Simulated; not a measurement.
# Collinear magnetic orders of Fe5Co3

Does Fe5Co3 prefer parallel or opposed moments?

Main program and level: unnamed code; LDA; plane-wave spin-polarised DFT, collinear, default PAW files, self-consistent single point.

## 1. Set-up

It takes space group Im-3m (No. 229, cubic). Conventional cell: a = 5.542 Å, b = 5.542 Å, c = 5.542 Å, α = 90.00°, β = 90.00°, γ = 90.00°. Fe has 8 Fe at 2.40 Å nearest. Nearest to Fe lie 6 Co at 2.40 Å and 2 Fe at 2.40 Å. Nearest to Co lie 8 Fe at 2.40 Å. Farther neighbours are not listed.

## 2. Run 1 (ferro ++++++++)

The first start has every moment pointing the same way.

File input.yaml:

```yaml
crystal:
  lattice:
    - [-2.770908, 2.770908, 2.770908]
    - [2.770908, -2.770908, 2.770908]
    - [2.770908, 2.770908, -2.770908]
  atoms:
    - { symbol: Fe, position: [0.0, 0.0, 0.0], spin: 2.8 }
    - { symbol: Fe, position: [0.0, 0.0, 0.5], spin: 2.8 }
    - { symbol: Fe, position: [0.0, 0.5, 0.0], spin: 2.8 }
    - { symbol: Fe, position: [0.5, 0.0, 0.0], spin: 2.8 }
    - { symbol: Fe, position: [0.5, 0.5, 0.5], spin: 2.8 }
    - { symbol: Co, position: [0.0, 0.5, 0.5], spin: 2.0 }
    - { symbol: Co, position: [0.5, 0.5, 0.0], spin: 2.0 }
    - { symbol: Co, position: [0.5, 0.0, 0.5], spin: 2.0 }
magnetization:
  spin_polarized: true
kpoints:
  mp_grid: { grid: [10, 10, 10] }
hamiltonian:
  xc: lda
scf:
  occupations: { method: fermi_dirac, width: 0.1 }
  lower_state_search: "off"
checkpoint:
  write: ground.run
  compress: false
  write_wavefunctions: false
  write_every: 100000
output:
  write_density: true
  write_potential: true
  elf: true
  volumetric_format: npy
```

Run with:

```console
dft run input.yaml --threads 4 --pin off --max-ram 8192MiB --backend cpu --events-out ev --progress --plain --runs-dir out
```

Numbers of over 12 decimals in the logs are rounded to 6 here.

Output:

```text
Engine: dft, aarch64-unknown-linux-gnu
Pseudopotentials: kind: paw
Pseudopotential: Fe, paw, valence charge 16, recommended cutoff 420 eV (normal), Fe.paw
Pseudopotential: Co, paw, valence charge 17, recommended cutoff 420 eV (normal), Co.paw
Functional definition: SPW92
  exchange = slater_x
  correlation = pw_c
Crystal: 8 atoms, lattice volume = 85.099 Å³
Basis set: ecut = 420 eV, 1601 PW (Γ)
Bands: 91, of which v1, the nominal top of the filled ones, is band 66 counted from 1 (65 counted from 0)
Symmetry: 48 space group operations
Space group: Im-3m (ITA 229), of the structure as read, at distance tolerance 4.4e-5 Å
Magnetic group: BNS 229.140 (UNI 1642), of the structure as read, at distance tolerance 4.4e-5 Å
k-points: 47 of 1000
Non-local potential: Fe, projectors of the file, l = 0: 3, l = 1: 2, l = 2: 3, l = 3: 1
Non-local potential: Co, projectors of the file, l = 0: 3, l = 1: 2, l = 2: 3, l = 3: 1
PAW form: soft (Blöchl's): semilocal exchange-correlation on the pseudo side does not see the compensation charge
PAW frozen core: Fe, regenerated for the run's functional, and the local potential with it (the file was generated under x = pbe(κ = 0.804, μ = 0.219515), c = pbe(β = 0.066725))
PAW frozen core: Co, regenerated for the run's functional, and the local potential with it (the file was generated under x = pbe(κ = 0.804, μ = 0.219515), c = pbe(β = 0.066725))
PAW one-centre angular grid: Fe, 590 points (default); XC on 64 Gauss nodes
PAW one-centre angular grid: Co, 590 points (default); XC on 64 Gauss nodes
Initial density: superposition of atomic densities (chi_scale 0.1, normalization cell)
Starting moments: Σ|m| = 20 μB on 8 of 8 sites
Initial wavefunctions: pseudopotential atomic-orbital guess
Functional: x = slater, c = lda
SCF iter   1: F=—  HF=-37288.055269 eV  |F-HF|=—  |Δ(HF+E_count)|=         —  Δρ=6.08e-2 (↑4.62e-2 ↓6.08e-2)  dr2=4.73e0  dr2_m=6.34e-1  M=17.684 μB ∫|m|=17.803 μB  β_m=0.30  ethr=3.10e-3  ⟨swp⟩=5.1  Hψ=26844  notcnv=0  defer=211
preconditioner: auto → Kerker (q_TF=auto, 2.932 Å⁻¹)  [metal: Δε(μ)=0.022 eV  Ē_g=8.864 eV  σ=0.100 eV  W_gap=0.06  n_scr=42 (ndim 8)  ℏωp=32.9 eV  f_vac=0.000  D(μ)=5.41/eV (n_scr^D=54)]
spin=Collinear: Kerker preconditioning applied to the charge; magnetization (m = ρ↑ − ρ↓) channel mixes plain (no charge-response kernel on spin).
SCF iter   2: F=—  HF=-37287.901980 eV  |F-HF|=—  |Δ(HF+E_count)|=   1.53e-1  Δρ=4.58e-2 (↑2.92e-2 ↓4.58e-2)  dr2=2.36e0  dr2_m=3.85e-1  M=17.508 μB ∫|m|=17.717 μB  β_m=0.30  ethr=3.10e-3  ⟨swp⟩=2.1  Hψ=11362  notcnv=0  defer=731
SCF iter   3: F=—  HF=-37288.013327 eV  |F-HF|=—  |Δ(HF+E_count)|=   1.11e-1  Δρ=4.97e-2 (↑1.83e-2 ↓4.97e-2)  dr2=3.13e0  dr2_m=3.23e-1  M=17.659 μB ∫|m|=17.905 μB  β_m=0.30  ethr=1.81e-3  ⟨swp⟩=2.3  Hψ=10631  notcnv=0  defer=731
SCF iter   4: F=—  HF=-37287.873808 eV  |F-HF|=—  |Δ(HF+E_count)|=   1.40e-1  Δρ=1.56e-2 (↑8.67e-3 ↓1.56e-2)  dr2=9.50e-2  dr2_m=9.79e-2  M=17.573 μB ∫|m|=17.886 μB  β_m=0.30  ethr=1.81e-3  ⟨swp⟩=2.0  Hψ=10297  notcnv=0  defer=750
SCF iter   5: F=—  HF=-37287.906870 eV  |F-HF|=—  |Δ(HF+E_count)|=   3.31e-2  Δρ=9.66e-3 (↑8.59e-3 ↓9.66e-3)  dr2=4.78e-2  dr2_m=4.76e-2  M=17.510 μB ∫|m|=17.863 μB  β_m=0.30  ethr=7.25e-5  ⟨swp⟩=2.1  Hψ=11035  notcnv=0  defer=752
SCF iter   6: F=—  HF=-37287.951898 eV  |F-HF|=—  |Δ(HF+E_count)|=   4.50e-2  Δρ=8.30e-3 (↑8.30e-3 ↓6.72e-3)  dr2=4.17e-2  dr2_m=3.20e-2  M=17.470 μB ∫|m|=17.858 μB  β_m=0.30  ethr=3.65e-5  ⟨swp⟩=2.1  Hψ=13813  notcnv=0  defer=752
SCF iter   7: F=—  HF=-37287.962362 eV  |F-HF|=—  |Δ(HF+E_count)|=   1.05e-2  Δρ=5.69e-3 (↑5.69e-3 ↓4.14e-3)  dr2=3.96e-3  dr2_m=1.77e-2  M=17.473 μB ∫|m|=17.886 μB  β_m=1.00  ethr=3.18e-5  ⟨swp⟩=1.0  Hψ=7875  notcnv=0  defer=752
SCF iter   8: F=—  HF=-37287.972339 eV  |F-HF|=—  |Δ(HF+E_count)|=   9.98e-3  Δρ=1.23e-3 (↑1.23e-3 ↓1.23e-3)  dr2=6.20e-4  dr2_m=1.01e-3  M=17.438 μB ∫|m|=17.916 μB  β_m=0.30  ethr=3.03e-6  ⟨swp⟩=2.1  Hψ=12670  notcnv=0  defer=752
SCF iter   9: F=—  HF=-37287.976026 eV  |F-HF|=—  |Δ(HF+E_count)|=   3.69e-3  Δρ=1.55e-3 (↑7.32e-4 ↓1.55e-3)  dr2=7.03e-4  dr2_m=8.69e-4  M=17.441 μB ∫|m|=17.924 μB  β_m=0.30  ethr=4.73e-7  ⟨swp⟩=2.1  Hψ=12612  notcnv=0  defer=752
SCF iter  10: F=—  HF=-37287.978935 eV  |F-HF|=—  |Δ(HF+E_count)|=   2.91e-3  Δρ=1.13e-3 (↑7.21e-4 ↓1.13e-3)  dr2=1.88e-4  dr2_m=6.57e-4  M=17.444 μB ∫|m|=17.931 μB  β_m=0.30  ethr=4.73e-7  ⟨swp⟩=2.0  Hψ=12427  notcnv=0  defer=752
[...]
Mixer restart at iter 11: flushing history
spin-set hold released at iteration 11 (site moments contracting): the magnetisation degrees of freedom join the quasi-Newton model from the next iteration; the mixer history was flushed
SCF iter  12: F=—  HF=-37287.980678 eV  |F-HF|=—  |Δ(HF+E_count)|=   5.97e-4  Δρ=6.53e-4 (↑6.53e-4 ↓6.39e-4)  dr2=1.10e-5  dr2_m=3.21e-4  M=17.446 μB ∫|m|=17.939 μB  β_m=0.65  ethr=4.46e-8  ⟨swp⟩=2.1  Hψ=13430  notcnv=0  defer=752
SCF iter  13: F=—  HF=-37287.981708 eV  |F-HF|=—  |Δ(HF+E_count)|=   1.03e-3  Δρ=2.13e-3 (↑8.27e-4 ↓2.13e-3)  dr2=6.25e-3  dr2_m=4.45e-4  M=17.459 μB ∫|m|=17.960 μB  β_m=0.36  ethr=8.41e-9  ⟨swp⟩=3.1  Hψ=17902  notcnv=0  defer=752  recentre
SCF iter  14: F=—  HF=-37287.981351 eV  |F-HF|=—  |Δ(HF+E_count)|=   3.57e-4  Δρ=3.05e-4 (↑2.88e-4 ↓3.05e-4)  dr2=1.43e-5  dr2_m=6.46e-5  M=17.452 μB ∫|m|=17.951 μB  β_m=0.72  ethr=8.41e-9  ⟨swp⟩=3.0  Hψ=17309  notcnv=0  defer=752
SCF iter  15: F=—  HF=-37287.981418 eV  |F-HF|=—  |Δ(HF+E_count)|=   6.61e-5  Δρ=7.27e-4 (↑3.89e-4 ↓7.27e-4)  dr2=9.56e-4  dr2_m=3.32e-5  M=17.451 μB ∫|m|=17.952 μB  β_m=0.44  ethr=8.41e-9  ⟨swp⟩=2.4  Hψ=14563  notcnv=0  defer=752  recentre
SCF iter  16: F=—  HF=-37287.981367 eV  |F-HF|=—  |Δ(HF+E_count)|=   5.03e-5  Δρ=1.01e-4 (↑2.95e-5 ↓1.01e-4)  dr2=1.03e-5  dr2_m=2.06e-6  M=17.455 μB ∫|m|=17.955 μB  β_m=0.52  ethr=8.41e-9  ⟨swp⟩=2.2  Hψ=13833  notcnv=0  defer=752
SCF iter  17: F=—  HF=-37287.981367 eV  |F-HF|=—  |Δ(HF+E_count)|=   1.06e-7  Δρ=3.29e-5 (↑1.34e-5 ↓3.29e-5)  dr2=7.76e-7  dr2_m=2.55e-7  M=17.454 μB ∫|m|=17.955 μB  β_m=0.76  ethr=7.87e-9  ⟨swp⟩=1.0  Hψ=7819  notcnv=0  defer=752
SCF iter  18: F=—  HF=-37287.981367 eV  |F-HF|=—  |Δ(HF+E_count)|=   1.67e-8  Δρ=1.43e-5 (↑1.12e-5 ↓1.43e-5)  dr2=3.56e-7  dr2_m=1.36e-8  M=17.454 μB ∫|m|=17.955 μB  β_m=0.61  ethr=5.92e-10  ⟨swp⟩=2.1  Hψ=10578  notcnv=0  defer=752
SCF iter  19: F=—  HF=-37287.981367 eV  |F-HF|=—  |Δ(HF+E_count)|=   2.83e-8  Δρ=7.67e-6 (↑4.47e-6 ↓7.67e-6)  dr2=1.13e-7  dr2_m=4.35e-9  M=17.454 μB ∫|m|=17.955 μB  β_m=0.81  ethr=2.72e-10  ⟨swp⟩=2.1  Hψ=10716  notcnv=0  defer=752
SCF iter  20: F=-37287.981367 eV  HF=-37287.981367 eV  |F-HF|=9.04e-9  |Δ(HF+E_count)|=   2.14e-9  Δρ=2.22e-6 (↑1.56e-6 ↓2.22e-6)  dr2=9.19e-9  dr2_m=7.61e-10  M=17.454 μB ∫|m|=17.955 μB  ethr=7.63e-11  ⟨swp⟩=8.3  Hψ=30320  notcnv=0
SCF 1 converged in 20 iterations: F = -37287.981367 eV  dr2 = 9.19e-9
  greatest PAW one-centre occupation: 1.003 electrons in one spin orbital (limit 2), on the Fe atom at site 2 (counted from 0), in its partial waves of l = 1
SCF converged after 20 iterations
Magnetization: 17.4543 μB (74.2272 up, 56.7728 down)
Absolute magnetization: 17.9565 μB (∫|ρ↑−ρ↓|, with the PAW one-centre terms)
Spin contamination: 0.1886 ħ² per cell (⟨S²⟩ above its minimum at these occupations)
Per-site moments (μB) at R_I (Å): [(2.229409, 0.989867), (2.523795, 0.989867), (2.523795, 0.989867), (2.523795, 0.989867), (2.523795, 0.989867), (1.733148, 0.989867), (1.733148, 0.989867), (1.733148, 0.989867)]
Free energy (F): -37287.981367 eV
Harris-Foulkes:  -37287.981367 eV  (|F-HF|=9.04e-9)
Internal energy: -37287.773749 eV  (E = F + TS)
E sigma→0 (E₀):  -37287.877558 eV
Entropy (-TS):   -0.207619 eV (-25.952 meV/atom)
Fermi energy:    19.626049 eV
--- Per-component energies (eV) ---
  E_band       = -1672.803773
  E_kinetic    = 3126.294396
  E_local      = -18382.263423  (includes V_loc(G=0)·N_el)
  E_nonlocal   = 2493.743666
  E_hartree    = 7714.718585
  E_xc         = -1062.621791
  E_vxc        = -1377.248309  (∫ρ·V_xc dr)
  E_paw        = -10887.675893  (= ΣΔE_a)
  E_vpaw       = -2962.779002  (= ΣTr[D̂ρ^β])
  E_aug_tail   = 0.005310  (compensation charges beyond the density's cutoff)
  E_ewald      = -20293.237029
  E_core_change = 3.262430  (= ΣΔE_core)
  E_smearing   = -0.207619  (= −TS)
  E_closure    = -0.000000  (closes the sum)
  Σ components = -37287.981367   (vs F -37287.981367, Δ=0.00e0)
--- Band table (eV; the first three rows and the last of 94) ---
  k-point 0 ↑: bands = [... 62 lower, 18.6275, 18.6275, 19.2398, 19.2398, 19.2398, 19.4711, 19.4711, 19.4711, ... 21 higher]
  k-point 1 ↑: bands = [... 62 lower, 18.5011, 18.5360, 18.9514, 19.0080, 19.0187, 19.0199, 19.1396, 19.1671, ... 21 higher]
  k-point 2 ↑: bands = [... 62 lower, 18.2359, 18.3552, 18.4061, 18.6871, 18.7319, 18.8165, 18.8203, 18.8622, ... 21 higher]
  k-point 46 ↓: bands = [... 62 lower, 19.8159, 19.8159, 19.8159, 20.3227, 20.3227, 20.3817, 20.4067, 20.4067, ... 21 higher]
```

Elapsed: 30 s, on 4 threads of Arm Neoverse V1, shared host; peak memory 0.79 GiB.

In the SCF lines HF is the Harris–Foulkes energy and dr2 the Hartree energy of the density residual, in eV; the loop may stop once dr2 is under the threshold and the program's other checks hold. Hψ counts applications of the Hamiltonian.

Site moment by atom:

```csv
atom,site moment (μB)
Fe1,2.23
Fe2,2.52
Fe3,2.52
Fe4,2.52
Fe5,2.52
Co6,1.73
Co7,1.73
Co8,1.73
```

The run ends ferromagnetic, with moments up to 2.52 μB.

Spin density in the ac plane of the conventional cell at fractional y = 0.000, with atoms of Fe and Co within 0.2 Å of it.

Ten even steps from '0' (0.0 e/Å³) to '9' (5.4 e/Å³), each cell a mean:
```
510000163000004
100000010000000
000000000000000
000000000000000
000000000000000
000000000000000
510000153000003
920000295000016
200000021000001
000000000000000
000000000000000
000000000000000
000000000000000
200000021000001
820000295000015
```
Columns run along a (5.5 Å), rows up along c (5.5 Å), edges of the conventional cell, whose origin can differ from the input's. Atoms in or near the plane, at fractional coordinates: Fe at (0.00, 0.00), Co at (0.50, 0.00), Co at (0.00, 0.50), Co at (0.50, 0.50).

Valence density in the ac plane of the conventional cell at fractional y = 0.000, with atoms of Fe and Co within 0.2 Å of it. It is the smooth field of the valence electrons, not physical close to the nuclei.

Ten steps, logarithmic in the rise over the least value, from '0' (0 e/Å³) to '9' (41 e/Å³), each cell a mean:
```
861002687300047
430000343100014
000000000000000
000000000000000
000000000000000
420000243100013
851002687300037
962002798400048
741001476200036
210000122000002
000000000000000
000000000000000
210000121000001
641001465200036
962002798400048
```
Columns run along a (5.5 Å), rows up along c (5.5 Å), edges of the conventional cell, whose origin can differ from the input's. Atoms in or near the plane, at fractional coordinates: Fe at (0.00, 0.00), Co at (0.50, 0.00), Co at (0.00, 0.50), Co at (0.50, 0.50).

ELF in the ac plane of the conventional cell at fractional y = 0.000, with atoms of Fe and Co within 0.2 Å of it. It is the smooth field of the valence electrons, not physical close to the nuclei.

Ten even steps from '_' (0.18) to '@' (0.94), each cell a mean:
```
**--__....__==%%**..__..__..++
::..__....____::..__..::..__..
____..::::..______....::....__
..::::....::::....::....::::..
____........______..........__
..____....____....__..::..__..
%%--__....__==%%**..__..__..**
@@++__..____++@@%%..__..__::%%
++::__....__::++==____::____==
____..::....________..::..____
__..::........__........::....
__..::....::............::....
____..::::..________..::..____
==::__....__::++--____::__..--
%%==________++@@%%..__..__::**
```
Columns run along a (5.5 Å), rows up along c (5.5 Å), edges of the conventional cell, whose origin can differ from the input's. Atoms in or near the plane, at fractional coordinates: Fe at (0.00, 0.00), Co at (0.50, 0.00), Co at (0.00, 0.50), Co at (0.50, 0.50).

## 3. Start 2: ferri +−−−−−−+

Opposed moments come next; the k mesh has the same density, so that energies compare.

input.yaml, the sections that differ from step 2:

```yaml
crystal:
  lattice:
    - [-2.770908, 2.770908, 2.770908]
    - [2.770908, -2.770908, 2.770908]
    - [2.770908, 2.770908, -2.770908]
  atoms:
    - { symbol: Fe, position: [0.0, 0.0, 0.0], spin: 2.8 }
    - { symbol: Fe, position: [0.0, 0.0, 0.5], spin: -2.8 }
    - { symbol: Fe, position: [0.0, 0.5, 0.0], spin: -2.8 }
    - { symbol: Fe, position: [0.5, 0.0, 0.0], spin: -2.8 }
    - { symbol: Fe, position: [0.5, 0.5, 0.5], spin: -2.8 }
    - { symbol: Co, position: [0.0, 0.5, 0.5], spin: -2.0 }
    - { symbol: Co, position: [0.5, 0.5, 0.0], spin: -2.0 }
    - { symbol: Co, position: [0.5, 0.0, 0.5], spin: 2.0 }
# magnetization, kpoints, hamiltonian, scf, checkpoint: as in step 2
# output: removed
```

Output:

```text
[...]
Crystal: 8 atoms, lattice volume = 85.099 Å³
Basis set: ecut = 420 eV, 1601 PW (Γ)
Bands: 91, of which v1, the nominal top of the filled ones, is band 66 counted from 1 (65 counted from 0)
Symmetry: 16 space group operations
[...]
k-points: 102 of 1000
[...]
Starting moments: Σ|m| = 20 μB on 8 of 8 sites
[...]
SCF iter   1: F=—  HF=-37286.365178 eV  |F-HF|=—  |Δ(HF+E_count)|=         —  Δρ=1.11e-1 (↑6.73e-2 ↓1.11e-1)  dr2=1.08e1  dr2_m=3.64e0  M=-9.409 μB ∫|m|=15.370 μB  β_m=0.30  ethr=3.10e-3  ⟨swp⟩=5.0  Hψ=58126  notcnv=0  defer=685
[...]
SCF iter  15: F=—  HF=-37286.836538 eV  |F-HF|=—  |Δ(HF+E_count)|=   4.63e-2  Δρ=3.69e-2 (↑3.69e-2 ↓2.47e-2)  dr2=4.51e-1  dr2_m=6.70e-1  M=-12.325 μB ∫|m|=14.996 μB  β_m=0.30  ethr=1.17e-5  ⟨swp⟩=1.8  Hψ=19351  notcnv=0  defer=1702
[...]
spin-set hold released at iteration 15 (site moments' squared step at or under half its running peak, from the soft ceiling on): the magnetisation degrees of freedom join the quasi-Newton model from the next iteration; the mixer history was flushed
SCF iter  16: F=—  HF=-37286.922481 eV  |F-HF|=—  |Δ(HF+E_count)|=   8.59e-2  Δρ=3.27e-2 (↑2.54e-2 ↓3.27e-2)  dr2=2.10e0  dr2_m=1.41e-1  M=-12.037 μB ∫|m|=14.857 μB  β_m=0.30  ethr=1.17e-5  ⟨swp⟩=2.5  Hψ=34640  notcnv=0  defer=1702
[...]
SCF iter  41: F=-37287.981367 eV  HF=-37287.981367 eV  |F-HF|=6.78e-8  |Δ(HF+E_count)|=   2.23e-8  Δρ=7.94e-6 (↑7.94e-6 ↓2.40e-6)  dr2=7.36e-8  dr2_m=7.64e-9  M=-17.454 μB ∫|m|=17.955 μB  ethr=7.63e-11  ⟨swp⟩=1.8  Hψ=38942  notcnv=0
SCF 1 converged in 41 iterations: F = -37287.981367 eV  dr2 = 7.36e-8
[...]
SCF converged after 41 iterations
Magnetization: -17.4543 μB (56.7729 up, 74.2271 down)
Absolute magnetization: 17.9565 μB (∫|ρ↑−ρ↓|, with the PAW one-centre terms)
[...]
Per-site moments (μB) at R_I (Å): [(-2.229435, 0.989867), (-2.523777, 0.989867), (-2.523777, 0.989867), (-2.523777, 0.989867), (-2.523777, 0.989867), (-1.733160, 0.989867), (-1.733160, 0.989867), (-1.733135, 0.989867)]
Free energy (F): -37287.981367 eV
[...]
Internal energy: -37287.773743 eV  (E = F + TS)
E sigma→0 (E₀):  -37287.877555 eV
Entropy (-TS):   -0.207624 eV (-25.953 meV/atom)
Fermi energy:    19.626025 eV
[...]
```

The job ended after 1.8 min (4 threads; peak memory 1.2 GiB).

Site moment by atom:

```csv
atom,site moment (μB)
Fe1,-2.23
Fe2,-2.52
Fe3,-2.52
Fe4,-2.52
Fe5,-2.52
Co6,-1.73
Co7,-1.73
Co8,-1.73
```

The run ends ferromagnetic, with moments up to 2.52 μB; some typed moments turned over.

## 4. Run 3 (antiferro q=(1/2,1/2,1/2) +−−+−++−+−+−−+−+)

Wavevectors q are in fractions of the reciprocal vectors of the first cell as typed.

This order needs a doubled cell of 16 atoms.

File input.yaml:

```yaml
crystal:
  lattice:
    - [-5.541816, 5.541816, 5.541816]
    - [0.0, 0.0, 5.541816]
    - [0.0, 5.541816, 0.0]
  atoms:
    - { symbol: Fe, position: [0.0, 0.0, 0.0], spin: 2.8 }
    - { symbol: Fe, position: [0.5, 0.0, 0.0], spin: -2.8 }
    - { symbol: Fe, position: [0.75, 0.0, 0.5], spin: -2.8 }
    - { symbol: Fe, position: [0.25, 0.0, 0.5], spin: 2.8 }
    - { symbol: Fe, position: [0.75, 0.5, 0.0], spin: -2.8 }
    - { symbol: Fe, position: [0.25, 0.5, 0.0], spin: 2.8 }
    - { symbol: Fe, position: [0.25, 0.0, 0.0], spin: 2.8 }
    - { symbol: Fe, position: [0.75, 0.0, 0.0], spin: -2.8 }
    - { symbol: Fe, position: [0.75, 0.5, 0.5], spin: 2.8 }
    - { symbol: Fe, position: [0.25, 0.5, 0.5], spin: -2.8 }
    - { symbol: Co, position: [0.5, 0.5, 0.5], spin: 2.0 }
    - { symbol: Co, position: [0.0, 0.5, 0.5], spin: -2.0 }
    - { symbol: Co, position: [0.0, 0.5, 0.0], spin: -2.0 }
    - { symbol: Co, position: [0.5, 0.5, 0.0], spin: 2.0 }
    - { symbol: Co, position: [0.0, 0.0, 0.5], spin: -2.0 }
    - { symbol: Co, position: [0.5, 0.0, 0.5], spin: 2.0 }
magnetization:
  spin_polarized: true
kpoints:
  mp_grid: { grid: [5, 10, 10] }
hamiltonian:
  xc: lda
scf:
  occupations: { method: fermi_dirac, width: 0.1 }
  lower_state_search: "off"
checkpoint:
  write: ground.run
  compress: false
  write_wavefunctions: false
  write_every: 100000
```

Output:

```text
Engine: dft, aarch64-unknown-linux-gnu
Pseudopotentials: kind: paw
Pseudopotential: Fe, paw, valence charge 16, recommended cutoff 420 eV (normal), Fe.paw
Pseudopotential: Co, paw, valence charge 17, recommended cutoff 420 eV (normal), Co.paw
Functional definition: SPW92
  exchange = slater_x
  correlation = pw_c
Crystal: 16 atoms, lattice volume = 170.199 Å³
Basis set: ecut = 420 eV, 3287 PW (Γ)
Bands: 182, of which v1, the nominal top of the filled ones, is band 131 counted from 1 (130 counted from 0)
Symmetry: 2 space group operations
[...]
SCF iter  24: F=—  HF=-74573.232381 eV  |F-HF|=—  |Δ(HF+E_count)|=   6.02e-4  Δρ=1.41e-3 (↑1.41e-3 ↓1.41e-3)  dr2=1.33e-2  dr2_m=2.80e-4  M=0.000 μB ∫|m|=25.502 μB  β_m=0.60  ethr=3.82e-7  ⟨swp⟩=2.0  Hψ=35897  notcnv=0  defer=3122  recentre
SCF iter  25: F=—  HF=-74573.232086 eV  |F-HF|=—  |Δ(HF+E_count)|=   2.95e-4  Δρ=1.20e-3 (↑1.20e-3 ↓1.20e-3)  dr2=7.61e-3  dr2_m=3.46e-4  M=0.000 μB ∫|m|=25.464 μB  β_m=0.46  ethr=3.82e-7  ⟨swp⟩=2.1  Hψ=40022  notcnv=0  defer=3122
Error: SIGTERM received: cancelled by the caller after 25 completed SCF iterations
```

Run time: 6.4 min. Hardware: 4 threads; peak memory 4.5 GiB.

Residual by cycle:

cycle, log10 residual and a bar from the least value:
```
        1        1.1 ##############################
        3        1.1 ##############################
        5       -0.5 ###################
        8       -1.7 #########
       10       -2.3 #####
       12       -0.3 ####################
       14       -0.6 #################
       16       -1.2 #############
       18       -3.0 
       21       -2.7 ##
       23       -2.4 #####
       25       -2.1 ######
```

The run was cut off at its time limit.

After 25 cycles the residual stands at 0.0076.

The program's message: “Error: SIGTERM received: cancelled by the caller after 25 completed SCF iterations”

(Continued in part 2 of 2.)

[Logs and program files are shortened in this print: banners, set-up blocks, solver, clock and traceback lines can be left out without a mark of their own.]

[Logs are printed without paths, hosts, clocks, repeated set-up lines and the standing remarks that a program may print on its own settings, such as how far it seeks lower states.]

[Hosts, paths, dates, database ids (printed as entryN), source tags and the programs' standing remarks are cut or masked in the printed files.]

[Where a cell is said to come from a database of computed structures, the database is the Materials Project.]
